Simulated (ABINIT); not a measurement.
# PbI2 (P-3m1): a self-consistent loop beyond G0W0, cycle by cycle, part 3 of 3

How far does self-consistency move the gap of PbI2 (P-3m1)?

ABINIT 10.8.3; PBE and many-body steps on it, plane waves. Known limits of the many-body steps: not at the basis limit; no spin-orbit coupling; coarse k mesh.

So far. Step 11 (QSGW, cycle 3): Against the cycle before, the gap moves by +0.034 eV.

### Step 14. QSGW, cycle 4

This step: QSGW on PBE, plane waves, norm-conserving pseudopotentials.

File run.abi:

```
acell 3*1.0 Angstrom
rprim 
  4.554999999978 0.000000000005 0.000000000000
  -2.277499999993 3.944745714217 0.000000000000
  0.000000000000 0.000000000000 6.977000000000
ntypat 2
znucl 82 53
natom 3
typat 1 2 2
xred 
  0.000000000000 0.000000000000 0.000000000000
  0.333333333333 0.666666666667 0.265000000000
  0.666666666667 0.333333333333 0.735000000000
pp_dirpath "pseudos"
pseudos "Pb.upf, I.upf"
ecut 34
ngkpt 3 3 2
nshiftk 1
shiftk 0 0 0
kptopt 1
chksymbreak 0
istwfk *1
occopt 1
irdwfk 1
optdriver 4
nband 181
gwcalctyp 28
ecutsigx 34
symsigma 0
nkptgw 6
kptgw 
  0.0000000000 0.0000000000 0.0000000000
  0.3333333333 0.0000000000 0.0000000000
  0.3333333333 0.3333333333 0.0000000000
  0.0000000000 0.0000000000 0.5000000000
  0.3333333333 0.0000000000 0.5000000000
  0.3333333333 0.3333333333 0.5000000000
bdgw 
  30 42
  30 42
  30 42
  30 42
  30 42
  30 42
ecuteps 4
irdscr 1
ppmodel 1
irdqps 1
rhoqpmix 0.3
indata_prefix "in"
outdata_prefix "out"
tmpdata_prefix "tmp"
```

Started as:

```bash
$ OMP_NUM_THREADS=1 mpirun -n 8 abinit run.abi > log
```

Numbers of over 12 decimals in the logs are rounded to 6 here.

What it wrote:

```text
.Version 10.8.3 of ABINIT. v10.8.2 released Aug 2026.

 Symmetries : space group P-3 m 1 (#164); Bravais hP (primitive hexag.)
[... echo of the input left out ...]
== DATASET  1 ==================================================================
-   mpi_nproc: 8, omp_nthreads: 1 (-1 if OMP is not activated)

--- !DatasetInfo
iteration_state: {dtset: 1, }
dimensions: {natom: 3, nkpt: 6, mband: 181, nsppol: 1, nspinor: 1, nspden: 1, mpw: 8051, }
cutoff_energies: {ecut:  34.0, pawecutdg:  -1.0, }
[...]
.  kptgw no:  4; Maximum DeltaE = (   0.008  -0.000) for band index:  1
.  kptgw no:  5; Maximum DeltaE = (   0.003   0.000) for band index:  1
.  kptgw no:  6; Maximum DeltaE = (   0.008   0.000) for band index:  1

== END DATASET(S) ==============================================================
================================================================================

 -outvars: echo values of variables after computation  --------
           etotal      0.0000000000E+00
            nband         181
             nkpt           6
          spgroup         164
 [... the other variables as echoed above ...]

 Calculation completed.
```

Elapsed: 43 s, on 8 MPI ranks of AMD EPYC 9R45, shared host; peak memory 3.3 GiB; 5.7 min of CPU time.

This step gave:

```yaml
quasiparticle_gap_on_the_mesh: 3.351 eV
gap_of_the_density_functional_on_the_mesh: 2.233 eV
k_of_the_valence_top: 0, 0, 0.5
k_of_the_conduction_bottom: 0, 0, 0.5
least_direct_quasiparticle_gap_on_the_computed_points: 3.351 eV
```

Against the cycle before, the gap moves by −0.006 eV.

### Step 15. Screening, 3×3×2 mesh, 181 bands, screening to 108.8 eV

This step: RPA screening on PBE, plane waves, norm-conserving pseudopotentials.

File run.abi:

```
acell 3*1.0 Angstrom
rprim 
  4.554999999978 0.000000000005 0.000000000000
  -2.277499999993 3.944745714217 0.000000000000
  0.000000000000 0.000000000000 6.977000000000
ntypat 2
znucl 82 53
natom 3
typat 1 2 2
xred 
  0.000000000000 0.000000000000 0.000000000000
  0.333333333333 0.666666666667 0.265000000000
  0.666666666667 0.333333333333 0.735000000000
pp_dirpath "pseudos"
pseudos "Pb.upf, I.upf"
ecut 34
ngkpt 3 3 2
nshiftk 1
shiftk 0 0 0
kptopt 1
chksymbreak 0
istwfk *1
occopt 1
irdwfk 1
optdriver 3
nband 181
ecuteps 4
inclvkb 2
awtr 1
symchi 1
gwcalctyp 28
mbpt_sciss 1.318 eV
nqptdm 1
qptdm 
  0 0 0
indata_prefix "in"
outdata_prefix "out"
tmpdata_prefix "tmp"
```

What it wrote:

```text
.Version 10.8.3 of ABINIT. v10.8.2 released Aug 2026.

 Symmetries : space group P-3 m 1 (#164); Bravais hP (primitive hexag.)
[... echo of the input left out ...]
== DATASET  1 ==================================================================
-   mpi_nproc: 8, omp_nthreads: 1 (-1 if OMP is not activated)

--- !DatasetInfo
iteration_state: {dtset: 1, }
dimensions: {natom: 3, nkpt: 6, mband: 181, nsppol: 1, nspinor: 1, nspden: 1, mpw: 8051, }
cutoff_energies: {ecut:  34.0, pawecutdg:  -1.0, }
[...]
[... chi0 elements left out ...]
 For q-point:  0.000010 0.000020 0.000030
  dielectric constant =   5.0284
  dielectric constant without local fields =   6.0895

  Average fulfillment of the sum rule on Im[epsilon] for q-point    1 :     66.02  [%]
[... wings left out ...]
== END DATASET(S) ==============================================================
================================================================================

 -outvars: echo values of variables after computation  --------
           etotal      0.0000000000E+00
            nband         181
             nkpt           6
          spgroup         164
 [... the other variables as echoed above ...]

 Calculation completed.
```

The job ended after 17 s (8 MPI ranks; peak memory 2.7 GiB; 2.3 min of CPU time).

Numbers from this step:

| Item | Value |
| --- | --- |
| ε∞ with local fields, on this mesh, along the program's q direction | 5.028 |
| the same without local fields | 6.090 |
| plasma frequency | 28.14 eV |
| plane waves in the screening matrix | 311 |

This screening uses the functional's bands under a rigid shift, the mean opening of the cycle before.

### Step 16. Screening, 3×3×2 mesh, 181 bands, screening to 108.8 eV

This step: RPA screening on PBE from quasiparticle energies and orbitals, plane waves, norm-conserving pseudopotentials.

run.abi, as its differences from that of step 15:

```diff
@@ -30,7 +30,11 @@
 symchi 1
+irdqps 1
 gwcalctyp 28
-mbpt_sciss 1.318 eV
-nqptdm 1
+nqptdm 5
 qptdm 
-  0 0 0
+  0.3333333333 0.0000000000 0.0000000000
+  0.3333333333 0.3333333333 0.0000000000
+  0.0000000000 0.0000000000 0.5000000000
+  0.3333333333 0.0000000000 0.5000000000
+  0.3333333333 0.3333333333 0.5000000000
 indata_prefix "in"
```

File mrgscr.stdin:

```
2
merged
q0_SCR
out_SCR
1
```

Started as:

```bash
$ OMP_NUM_THREADS=1 mpirun -n 8 abinit run.abi > log; mrgscr < mrgscr.stdin
```

What it wrote:

```text
.Version 10.8.3 of ABINIT. v10.8.2 released Aug 2026.

 Symmetries : space group P-3 m 1 (#164); Bravais hP (primitive hexag.)
[... echo of the input left out ...]
== DATASET  1 ==================================================================
-   mpi_nproc: 8, omp_nthreads: 1 (-1 if OMP is not activated)

--- !DatasetInfo
iteration_state: {dtset: 1, }
dimensions: {natom: 3, nkpt: 6, mband: 181, nsppol: 1, nspinor: 1, nspden: 1, mpw: 8051, }
cutoff_energies: {ecut:  34.0, pawecutdg:  -1.0, }
[...]
q-point number  1        q = ( 0.333333, 0.000000, 0.000000) [r.l.u.]
--------------------------------------------------------------------------------
[... chi0 elements left out ...]
  Average fulfillment of the sum rule on Im[epsilon] for q-point    2 :     70.52  [%]

--------------------------------------------------------------------------------
  q-point number  2        q = ( 0.333333, 0.333333, 0.000000) [r.l.u.]
--------------------------------------------------------------------------------
[... chi0 elements left out ...]
  Average fulfillment of the sum rule on Im[epsilon] for q-point    3 :     67.58  [%]

 [... 3 further q-points ...]
```

Elapsed: 14 s, on 8 MPI ranks; peak memory 2.4 GiB.

This step gave:

```
plasma frequency                    : 28.14 eV
plane waves in the screening matrix : 311
```

This screening reads the quasiparticle levels of the cycle before.

### Step 17. QSGW, cycle 5

This step: QSGW on PBE, plane waves, norm-conserving pseudopotentials.

run.abi, as its differences from that of step 16:

```diff
@@ -24,12 +24,10 @@
 irdwfk 1
-optdriver 3
+optdriver 4
 nband 181
-ecuteps 4
-inclvkb 2
-awtr 1
-symchi 1
-irdqps 1
 gwcalctyp 28
-nqptdm 5
-qptdm 
+ecutsigx 34
+symsigma 0
+nkptgw 6
+kptgw 
+  0.0000000000 0.0000000000 0.0000000000
   0.3333333333 0.0000000000 0.0000000000
@@ -39,2 +37,14 @@
   0.3333333333 0.3333333333 0.5000000000
+bdgw 
+  30 42
+  30 42
+  30 42
+  30 42
+  30 42
+  30 42
+ecuteps 4
+irdscr 1
+ppmodel 1
+irdqps 1
+rhoqpmix 0.3
 indata_prefix "in"
```

Started as:

```bash
$ OMP_NUM_THREADS=1 mpirun -n 8 abinit run.abi > log
```

What it wrote:

```text
.Version 10.8.3 of ABINIT. v10.8.2 released Aug 2026.

 Symmetries : space group P-3 m 1 (#164); Bravais hP (primitive hexag.)
[... echo of the input left out ...]
== DATASET  1 ==================================================================
-   mpi_nproc: 8, omp_nthreads: 1 (-1 if OMP is not activated)

--- !DatasetInfo
iteration_state: {dtset: 1, }
dimensions: {natom: 3, nkpt: 6, mband: 181, nsppol: 1, nspinor: 1, nspden: 1, mpw: 8051, }
cutoff_energies: {ecut:  34.0, pawecutdg:  -1.0, }
[...]
.  kptgw no:  4; Maximum DeltaE = (  -0.002   0.001) for band index:  1
.  kptgw no:  5; Maximum DeltaE = (  -0.002   0.000) for band index:  1
.  kptgw no:  6; Maximum DeltaE = (  -0.001   0.001) for band index:  1

== END DATASET(S) ==============================================================
================================================================================

 -outvars: echo values of variables after computation  --------
           etotal      0.0000000000E+00
            nband         181
             nkpt           6
          spgroup         164
 [... the other variables as echoed above ...]

 Calculation completed.
```

The job ended after 44 s (8 MPI ranks; peak memory 3.3 GiB; 5.8 min of CPU time).

Numbers from this step:

* quasiparticle gap on the mesh: 3.339 eV
* gap of the density functional on the mesh: 2.233 eV
* k of the valence top: 0, 0, 0.5
* k of the conduction bottom: 0, 0, 0.5
* least direct quasiparticle gap on the computed points: 3.339 eV

Against the cycle before, the gap moves by −0.012 eV.

### Step 18. The runs together

Times are wall times on 8 MPI ranks of AMD EPYC 9R45, shared host, good to a factor of about two. A run's time includes the screening step that it read.

```tsv
run	mesh	bands	screening cutoff (eV)	DFT gap (eV)	gap on the mesh (eV)	direct (eV)	ε∞ used	time
G0W0	3×3×2	181	108.8	2.233	3.018	3.018	6.08	34 s
QSGW, cycle 1	3×3×2	181	108.8	2.233	3.190	3.190	6.08	69 s
QSGW, cycle 2	3×3×2	181	108.8	2.233	3.323	3.323	5.10	74 s
QSGW, cycle 3	3×3×2	181	108.8	2.233	3.357	3.357	5.04	74 s
QSGW, cycle 4	3×3×2	181	108.8	2.233	3.351	3.351	5.02	74 s
QSGW, cycle 5	3×3×2	181	108.8	2.233	3.339	3.339	5.03	75 s
```

### Step 19. What came out

* G0W0: 3.018 eV
* QSGW, cycle 1: 3.190 eV
* QSGW, cycle 2: 3.323 eV
* QSGW, cycle 3: 3.357 eV
* QSGW, cycle 4: 3.351 eV
* QSGW, cycle 5: 3.339 eV
* known limits: not at the basis limit; no spin-orbit coupling; coarse k mesh

**Reading.** Only the bands that the input lists are updated; the others, empty or deep, keep the functional's energies or take a rigid shift. QSGW ends at 3.34 eV, +0.32 eV from G0W0, after 5 cycles that took 5.7 min beside the first screening; the last moved the gap by 0.012 eV. Bands and cutoff are finite, so the gap is not at the basis limit. The miss can reach some tenths of an eV and take either sign; the mesh is an error of its own. The 3×3×2 mesh is coarse for this cell, which bears on the long-range parts of exchange and screening. Where an edge is built on 6p states of lead, bismuth or thallium, scalar-relativistic gaps usually stand too wide, by a few tenths to over one eV. In the updated screening the q = 0 part is built from Kohn-Sham bands under a rigid shift, the other q from the quasiparticle levels. The many-body steps are scalar-relativistic: spin-orbit coupling is not in them.

[Paths, hosts, dates, memory and timing lines, banners, echoed tables and standing remarks are left out of the program output.]

[Logs are printed without paths, hosts, clocks, repeated set-up lines and the standing remarks that a program may print on its own settings, such as how far it seeks lower states.]

[Runs of the session that timed out or met a known fault of the program may be left out.]

[Hosts, paths, dates, database ids (printed as entryN), source tags and the programs' standing remarks are cut or masked in the printed files.]

[G0W0 gaps are taken among the corrected bands and points alone; a level outside them can change the order at an edge.]

[Where the unnamed code stands beside ABINIT at settings called matched, ABINIT's density can come from a denser mesh and the files from another edition; pairs whose starting gaps differed by over 0.03 eV were left out, so agreement reads better than it is.]
